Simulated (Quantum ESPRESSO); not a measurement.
# Angle-resolved view of monolayer BaBiClO2, part 11 of 12

Aim: the bands that angle-resolved photoemission would see on monolayer BaBiClO2, and the vacuum level.

Quantum ESPRESSO 7.5; DFT, PBEsol, plane waves, norm-conserving PseudoDojo pseudopotentials, scalar-relativistic (the session's first sound run).

So far. Step 10 (With spin–orbit coupling): The path shows an indirect gap of 1.13 eV (valence top at M, conduction bottom between M and Γ). The least direct gap is 1.50 eV. Step 12 (Maps in the surface zone): In the map at -0.30 eV the intensity peaks 0.29 Å⁻¹ from the map's centre (the map runs past the first zone), and 26 % of the points pass 30 % of that peak; the grid step of 0.08 Å⁻¹ is coarse against sharp contours.

## 13. Another try: self-consistent run

In this try the input is made faulty on purpose, to show what that does.

This step: DFT, PBEsol, plane waves, norm-conserving PseudoDojo pseudopotentials, scalar-relativistic; changed: ecutrho = 168.0 (Quantum ESPRESSO 7.5).

The input, scf.in:

```
&control
  calculation = 'scf'
  prefix = 'pes'
  outdir = './tmp'
  pseudo_dir = './pp'
  tprnfor = .true.
  tefield = .true.
  dipfield = .true.
/
&system
  ibrav = 0
  nat = 5
  ntyp = 4
  ecutwfc = 84.0
  ecutrho = 168.0
  occupations = 'smearing'
  nbnd = 30
  smearing = 'fd'
  degauss = 0.00147
  edir = 3
  emaxpos = 0.98
  eopreg = 0.04
  eamp = 0.0
/
&electrons
  conv_thr = 5e-09
  mixing_beta = 0.3
  electron_maxstep = 100
  mixing_mode = 'local-TF'
/
ATOMIC_SPECIES
Cl 35.4500 Cl.upf
Ba 137.3270 Ba.upf
O 15.9990 O.upf
Bi 208.9804 Bi.upf
CELL_PARAMETERS angstrom
 4.096523760 0.000000000 0.000000000
 0.000000000 4.096523760 0.000000000
 0.000000000 0.000000000 19.255402680
ATOMIC_POSITIONS crystal
Cl -0.000000010 -0.000000020 0.591042410
Ba 0.500000000 0.500000000 0.530421640
O 0.500000000 0.000000010 0.441551590
O 0.000000010 0.500000010 0.441551600
Bi 0.000000000 0.000000000 0.398331830
K_POINTS automatic
6 6 1 0 0 0
```

On the command line:

```
> OMP_NUM_THREADS=1 mpirun -n 8 pw.x -nk 4 -in scf.in > scf.out
```

Output:

```text
[banner, memory and clock lines left out]
Program PWSCF v.7.5 starts

          URL

     Presently no symmetry can be used with electric field

     Message from routine set_cutoff:
     ecutrho < 4*ecutwfc, are you sure?

     bravais-lattice index     =            0
     lattice parameter (alat)  =       7.7413  a.u.
     unit-cell volume          =    2180.6209 (a.u.)^3
     number of atoms/cell      =            5
     number of atomic types    =            4
     number of electrons       =        44.00
     number of Kohn-Sham states=           30
     kinetic-energy cutoff     =      84.0000  Ry
     charge density cutoff     =     168.0000  Ry
     scf convergence threshold =      5.0E-09
     mixing beta               =       0.3000
     number of iterations used =            8  local-TF  mixing
     Exchange-correlation= PBESOL
                           (   1   4  10   8   0   0   0)

     celldm(1)=   7.741308  celldm(2)=   0.000000  celldm(3)=   0.000000
     celldm(4)=   0.000000  celldm(5)=   0.000000  celldm(6)=   0.000000

     crystal axes: (cart. coord. in units of alat)
               a(1) = (   1.000000   0.000000   0.000000 )
               a(2) = (   0.000000   1.000000   0.000000 )
               a(3) = (   0.000000   0.000000   4.700425 )

     reciprocal axes: (cart. coord. in units 2 pi/alat)
               b(1) = (  1.000000  0.000000  0.000000 )
               b(2) = (  0.000000  1.000000  0.000000 )
               b(3) = (  0.000000  0.000000  0.212747 )

     PseudoPot. # 1 for Cl read from file:
     ./pp/Cl.upf
     Pseudo is Norm-conserving + core correction, Zval =  7.0
     Generated using ONCVPSP code by D. R. Hamann
     Using radial grid of 1028 points,  6 beta functions with:
                l(1) =   0
                l(2) =   0
                l(3) =   1
                l(4) =   1
                l(5) =   2
                l(6) =   2

     PseudoPot. # 2 for Ba read from file:
     ./pp/Ba.upf
     Pseudo is Norm-conserving + core correction, Zval = 10.0
     Generated using ONCVPSP code by D. R. Hamann
     Using radial grid of 1936 points,  6 beta functions with:
                l(1) =   0
                l(2) =   0
                l(3) =   1
                l(4) =   1
                l(5) =   2
                l(6) =   2

     PseudoPot. # 3 for O  read from file:
     ./pp/O.upf
     Pseudo is Norm-conserving + core correction, Zval =  6.0
     Generated using ONCVPSP code by D. R. Hamann
     Using radial grid of  936 points,  5 beta functions with:
                l(1) =   0
                l(2) =   0
                l(3) =   1
                l(4) =   1
                l(5) =   2

     PseudoPot. # 4 for Bi read from file:
     ./pp/Bi.upf
     Pseudo is Norm-conserving + core correction, Zval = 15.0
     Generated using ONCVPSP code by D. R. Hamann
     Using radial grid of 1472 points,  6 beta functions with:
                l(1) =   0
                l(2) =   0
                l(3) =   1
                l(4) =   1
                l(5) =   2
                l(6) =   2

     atomic species   valence    mass     pseudopotential
     Cl                7.00    35.45000     Cl( 1.00)
     Ba               10.00   137.32700     Ba( 1.00)
     O                 6.00    15.99900     O ( 1.00)
     Bi               15.00   208.98040     Bi( 1.00)

     No symmetry found

   Cartesian axes

     site n.     atom                  positions (alat units)
         1        Cl     tau(   1) = (  -0.0000000  -0.0000000   2.7781505  )
         2        Ba     tau(   2) = (   0.5000000   0.5000000   2.4932071  )
         3        O      tau(   3) = (   0.5000000   0.0000000   2.0754801  )
         4        O      tau(   4) = (   0.0000000   0.5000000   2.0754802  )
         5        Bi     tau(   5) = (   0.0000000   0.0000000   1.8723289  )

     number of k points=    20  Fermi-Dirac smearing, width (Ry)=  0.0015
                       cart. coord. in units 2pi/alat
        k(    1) = (   0.0000000   0.0000000   0.0000000), wk =   0.0555556
        k(    2) = (   0.0000000   0.1666667   0.0000000), wk =   0.1111111
        k(    3) = (   0.0000000   0.3333333   0.0000000), wk =   0.1111111
        k(    4) = (   0.0000000  -0.5000000   0.0000000), wk =   0.0555556
        k(    5) = (   0.1666667   0.0000000   0.0000000), wk =   0.1111111
        k(    6) = (   0.1666667   0.1666667   0.0000000), wk =   0.1111111
        k(    7) = (   0.1666667   0.3333333   0.0000000), wk =   0.1111111
        k(    8) = (   0.1666667  -0.5000000   0.0000000), wk =   0.1111111
        k(    9) = (   0.1666667  -0.3333333   0.0000000), wk =   0.1111111
        k(   10) = (   0.1666667  -0.1666667   0.0000000), wk =   0.1111111
        k(   11) = (   0.3333333   0.0000000   0.0000000), wk =   0.1111111
        k(   12) = (   0.3333333   0.1666667   0.0000000), wk =   0.1111111
        k(   13) = (   0.3333333   0.3333333   0.0000000), wk =   0.1111111
        k(   14) = (   0.3333333  -0.5000000   0.0000000), wk =   0.1111111
        k(   15) = (   0.3333333  -0.3333333   0.0000000), wk =   0.1111111
        k(   16) = (   0.3333333  -0.1666667   0.0000000), wk =   0.1111111
        k(   17) = (  -0.5000000   0.0000000   0.0000000), wk =   0.0555556
        k(   18) = (  -0.5000000   0.1666667   0.0000000), wk =   0.1111111
        k(   19) = (  -0.5000000   0.3333333   0.0000000), wk =   0.1111111
        k(   20) = (  -0.5000000  -0.5000000   0.0000000), wk =   0.0555556

     Dense  grid:    80135 G-vectors     FFT dimensions: (  32,  32, 160)

     Check: negative core charge=   -0.000097

     Initial potential from superposition of free atoms

     starting charge      43.9840, renormalised to      44.0000

     negative rho (up, down):  2.896E-03 0.000E+00

     Adding external electric field

     Computed dipole along edir(3) :
        Dipole                0.0311 Ry au,          0.0791 Debye
        Dipole field          0.0002 Ry au,

        Potential amp.       -0.0125 Ry
        Total length         34.9319 bohr

     Starting wfcs are   26 randomized atomic wfcs +    4 random wfcs

     per-process dynamical memory:    77.8 Mb

     Self-consistent Calculation

     iteration #  1     ecut=    84.00 Ry     beta= 0.30
     Davidson diagonalization with overlap
     ethr =  1.00E-02,  avg # of iterations =  5.5

     negative rho (up, down):  1.122E-03 0.000E+00

     Adding external electric field

     Computed dipole along edir(3) :
        Dipole                0.0161 Ry au,          0.0409 Debye
[...]
negative rho (up, down):  2.930E-03 0.000E+00

     Adding external electric field

     Computed dipole along edir(3) :
        Dipole               -0.4161 Ry au,         -1.0577 Debye
        Dipole field         -0.0024 Ry au,

        Potential amp.        0.1675 Ry
        Total length         34.9319 bohr

     total energy              =    -319.07861516 Ry
     estimated scf accuracy    <       0.00000003 Ry

     iteration # 23     ecut=    84.00 Ry     beta= 0.30
     Davidson diagonalization with overlap
     ethr =  6.98E-11,  avg # of iterations =  2.0

     negative rho (up, down):  2.935E-03 0.000E+00

     Adding external electric field

     Computed dipole along edir(3) :
        Dipole               -0.4161 Ry au,         -1.0576 Debye
        Dipole field         -0.0024 Ry au,

        Potential amp.        0.1675 Ry
        Total length         34.9319 bohr

     total energy              =    -319.07861518 Ry
     estimated scf accuracy    <       0.00000001 Ry

     iteration # 24     ecut=    84.00 Ry     beta= 0.30
     Davidson diagonalization with overlap
     ethr =  2.67E-11,  avg # of iterations =  2.0

     negative rho (up, down):  2.946E-03 0.000E+00

     Adding external electric field

     Computed dipole along edir(3) :
        Dipole               -0.4162 Ry au,         -1.0578 Debye
        Dipole field         -0.0024 Ry au,

        Potential amp.        0.1675 Ry
        Total length         34.9319 bohr

     total energy              =    -319.07861528 Ry
     estimated scf accuracy    <          6.1E-09 Ry

     iteration # 25     ecut=    84.00 Ry     beta= 0.30
     Davidson diagonalization with overlap
     ethr =  1.39E-11,  avg # of iterations =  2.0

     negative rho (up, down):  2.954E-03 0.000E+00

     Adding external electric field

     Computed dipole along edir(3) :
        Dipole               -0.4161 Ry au,         -1.0577 Debye
        Dipole field         -0.0024 Ry au,

        Potential amp.        0.1675 Ry
        Total length         34.9319 bohr

     End of self-consistent calculation

          k = 0.0000 0.0000 0.0000 ( 28331 PWs)   bands (ev):

   -26.2339 -23.3531 -23.2751 -23.2180 -23.2180 -23.0380 -18.6432 -16.5083
   -14.7018 -11.3667 -11.3667 -11.1779  -8.8310  -5.3567  -5.3567  -3.5624
    -2.7203  -2.7203  -2.6763  -1.8790  -1.8500  -1.8500  -0.2274   1.6766
     3.2136   3.5696   3.6618   4.7272   4.9579   4.9579

          k = 0.0000 0.1667 0.0000 ( 28353 PWs)   bands (ev):

   -26.2172 -23.3367 -23.2734 -23.2176 -23.2166 -23.0409 -18.5269 -16.6622
   -14.7422 -11.3593 -11.3350 -11.2036  -9.2017  -5.2848  -5.2207  -3.3296
    -2.8732  -2.8131  -2.6512  -2.1258  -1.9775  -1.5865   0.1927   1.8904
     3.1274   3.7459   3.8929   4.4568   4.9428   4.9681

          k = 0.0000 0.3333 0.0000 ( 28366 PWs)   bands (ev):

   -26.1835 -23.3116 -23.2771 -23.2169 -23.1988 -23.0466 -18.1991 -17.0722
   -14.8108 -11.3886 -11.2700 -11.2068  -9.8405  -5.1377  -4.7315  -3.3823
    -3.1162  -2.9461  -2.6429  -2.2863  -2.1788  -1.5044   1.3897   2.1796
     2.8982   4.3302   4.3390   4.9950   5.1084   5.1175

          k = 0.0000-0.5000 0.0000 ( 28362 PWs)   bands (ev):

   -26.1664 -23.2998 -23.2853 -23.2166 -23.1828 -23.0494 -17.8527 -17.4615
   -14.8424 -11.3358 -11.2793 -11.2365 -10.1158  -5.0644  -4.1231  -3.7947
    -3.4189  -2.9547  -2.5373  -2.4977  -2.1278  -1.5121   2.0078   2.2726
     3.8261   3.8421   4.4045   4.9912   5.2700   5.3093

          k = 0.1667 0.0000 0.0000 ( 28353 PWs)   bands (ev):

   -26.2172 -23.3367 -23.2734 -23.2176 -23.2166 -23.0409 -18.5269 -16.6622
   -14.7422 -11.3593 -11.3350 -11.2036  -9.2017  -5.2848  -5.2208  -3.3296
    -2.8732  -2.8131  -2.6512  -2.1258  -1.9775  -1.5865   0.1927   1.8904
     3.1274   3.7459   3.8929   4.4568   4.9429   4.9681

          k = 0.1667 0.1667 0.0000 ( 28350 PWs)   bands (ev):

   -26.2010 -23.3212 -23.2721 -23.2227 -23.2080 -23.0438 -18.4173 -16.7841
[...]
3.0794   3.9506   3.9863   4.3723   4.9505   4.9967

          k = 0.1667 0.3333 0.0000 ( 28327 PWs)   bands (ev):

[...]
3.1336   4.0583   4.4647   4.8171   5.2924   5.4707

          k = 0.1667-0.5000 0.0000 ( 28358 PWs)   bands (ev):

[...]
3.8352   4.0609   4.4961   4.6735   5.1913   5.4665

          k = 0.1667-0.3333 0.0000 ( 28327 PWs)   bands (ev):

[...]
3.1336   4.0583   4.4647   4.8171   5.2924   5.4707

          k = 0.1667-0.1667 0.0000 ( 28350 PWs)   bands (ev):

[...]
3.0794   3.9506   3.9863   4.3723   4.9505   4.9967

          k = 0.3333 0.0000 0.0000 ( 28366 PWs)   bands (ev):

[...]
2.8982   4.3302   4.3390   4.9950   5.1084   5.1172

          k = 0.3333 0.1667 0.0000 ( 28327 PWs)   bands (ev):

[...]
3.1336   4.0583   4.4647   4.8171   5.2924   5.4707

          k = 0.3333 0.3333 0.0000 ( 28324 PWs)   bands (ev):

[...]
3.3237   3.8756   4.8288   5.3233   5.7258   5.9921

          k = 0.3333-0.5000 0.0000 ( 28322 PWs)   bands (ev):

[...]
3.5462   4.6717   4.9206   5.3662   5.4284   5.6972

          k = 0.3333-0.3333 0.0000 ( 28324 PWs)   bands (ev):

[...]
3.3237   3.8756   4.8288   5.3233   5.7258   5.9919

          k = 0.3333-0.1667 0.0000 ( 28327 PWs)   bands (ev):

[...]
3.1336   4.0583   4.4647   4.8171   5.2921   5.4706

          k =-0.5000 0.0000 0.0000 ( 28362 PWs)   bands (ev):

[...]
3.8261   3.8421   4.4045   4.9912   5.2700   5.3093

          k =-0.5000 0.1667 0.0000 ( 28358 PWs)   bands (ev):

[...]
-14.7780 -11.5015 -11.3933 -11.2289 -10.6000  -4.8274  -3.8722  -3.5718
    -3.4305  -2.9754  -2.5029  -2.4842  -1.9311  -1.7133   2.1502   2.5549
     3.8352   4.0609   4.4961   4.6735   5.1913   5.4665

          k =-0.5000 0.3333 0.0000 ( 28322 PWs)   bands (ev):

   -26.1210 -23.2868 -23.2841 -23.2194 -23.1269 -23.0584 -17.6140 -17.5041
   -14.6395 -11.6683 -11.6587 -11.3983 -11.3711  -4.2766  -3.7001  -3.2404
    -3.0845  -2.8618  -2.8562  -2.4653  -2.1469  -1.4617   2.4899   2.9688
     3.5462   4.6717   4.9206   5.3662   5.4284   5.6972

          k =-0.5000-0.5000 0.0000 ( 28280 PWs)   bands (ev):

   -26.1056 -23.2873 -23.2873 -23.2165 -23.1033 -23.0613 -17.5204 -17.5203
   -14.5651 -11.8991 -11.6724 -11.6724 -11.4997  -3.5936  -3.4833  -3.4833
    -3.3175  -2.8841  -2.8841  -2.4453  -2.2031  -1.2790   2.7121   2.7121
     4.1808   4.9926   5.4405   5.8277   5.8277   5.8565

     the Fermi energy is    -0.6900 ev

!    total energy              =    -319.07861531 Ry
     estimated scf accuracy    <          1.6E-09 Ry
     smearing contrib. (-TS)   =      -0.00000000 Ry
     internal energy E=F+TS    =    -319.07861531 Ry

     The total energy is F=E-TS. E is the sum of the following terms:
     one-electron contribution =   -1429.92285850 Ry
     hartree contribution      =     726.68707940 Ry
     xc contribution           =     -81.75868720 Ry
     ewald contribution        =     465.91485315 Ry
     electric field correction =       0.00099784 Ry

     convergence has been achieved in  25 iterations

     negative rho (up, down):  2.954E-03 0.000E+00

     Forces acting on atoms (cartesian axes, Ry/au):

     atom    1 type  1   force =    -0.00000021   -0.00000006    0.00211652
     atom    2 type  2   force =     0.00000007   -0.00000010    0.00196001
     atom    3 type  3   force =     0.00000004    0.00000006   -0.00023317
     atom    4 type  3   force =     0.00000007   -0.00000007   -0.00023308
     atom    5 type  4   force =     0.00000004    0.00000017   -0.00361027

     Total force =     0.004633     Total SCF correction =     0.000132

     XML data file, charge density, pseudopotentials, collected wavefunctions

                                        0.00s GPU  (     623 calls)
```

Run time: 54 s. Hardware: 8 MPI ranks of Arm Neoverse V1, shared host.

Residual by cycle:

cycle, log10 residual and a bar from the least value:
```
        1        1.4 ##############################
        3        0.4 ###########################
        5       -0.3 ########################
        8       -1.1 ######################
       10       -1.2 #####################
       12       -1.7 ####################
       14       -2.5 #################
       16       -3.7 #############
       18       -4.9 #########
       21       -5.7 #######
       23       -6.9 ###
       25       -7.7
```

The cycle converged. A setting was moved off its sound value on purpose, so this run is a test.

The fault put into the input: a density cutoff under four times the waves' (ecutrho = 168.0).

## 14. Another try: planar potential

pp.x writes the bare plus Hartree potential and average.x takes its planar mean, whose flat part in the vacuum is the vacuum level.

The input, pp.in:

```
&inputpp
  prefix = 'pes'
  outdir = './tmp'
  filplot = 'v.dat'
  plot_num = 11
/
```

The input, average.in:

```
1
v.dat
1.0
400
3
3.779
```

On the command line:

```
> OMP_NUM_THREADS=1 pp.x -in pp.in > pp.out
> OMP_NUM_THREADS=1 average.x < average.in > average.out
```

Output:

```text
[banner, memory and clock lines left out]
Program POST-PROC v.7.5 starts

          URL

     ./tmp/pes.save/

     IMPORTANT: XC functional enforced from input :
     Exchange-correlation= PBESOL
                           (   1   4  10   8   0   0   0)
     Any further DFT definition will be discarded
     Please, verify this is what you really want

     G-vector sticks info

     Check: negative core charge=   -0.000097

     negative rho (up, down):  2.954E-03 0.000E+00

     Adding external electric field

     Computed dipole along edir(3) :
        Dipole               -0.4161 Ry au,         -1.0577 Debye
        Dipole field         -0.0024 Ry au,

        Potential amp.        0.1675 Ry
        Total length         34.9319 bohr

     Calling punch_plot, plot_num =  11

     Adding external electric field

     Computed dipole along edir(3) :
        Dipole               -0.4161 Ry au,         -1.0577 Debye
        Dipole field         -0.0024 Ry au,

        Potential amp.        0.1675 Ry
        Total length         34.9319 bohr

     Writing data to file  v.dat
     Message from routine chdens:
     namelist plot not found or invalid, exiting
```

It took 1.6 s on 1 MPI rank.

The run finished. A setting was moved off its sound value on purpose, so it serves as a test and not as the result.

The fault put into the input: a density cutoff under four times the waves' (ecutrho = 168.0).

(Part 11 of 12 ends here.)

[Logs are printed without paths, hosts, clocks, repeated set-up lines and the standing remarks that a program may print on its own settings, such as how far it seeks lower states.]

[Hosts, paths, dates, database ids (printed as entryN), source tags and the programs' standing remarks are cut or masked in the printed files.]

[Maps of the electrostatic potential energy from the unnamed code leave out the sawtooth potential of an applied field or a dipole correction, so their vacuum need not be flat; work functions include it.]
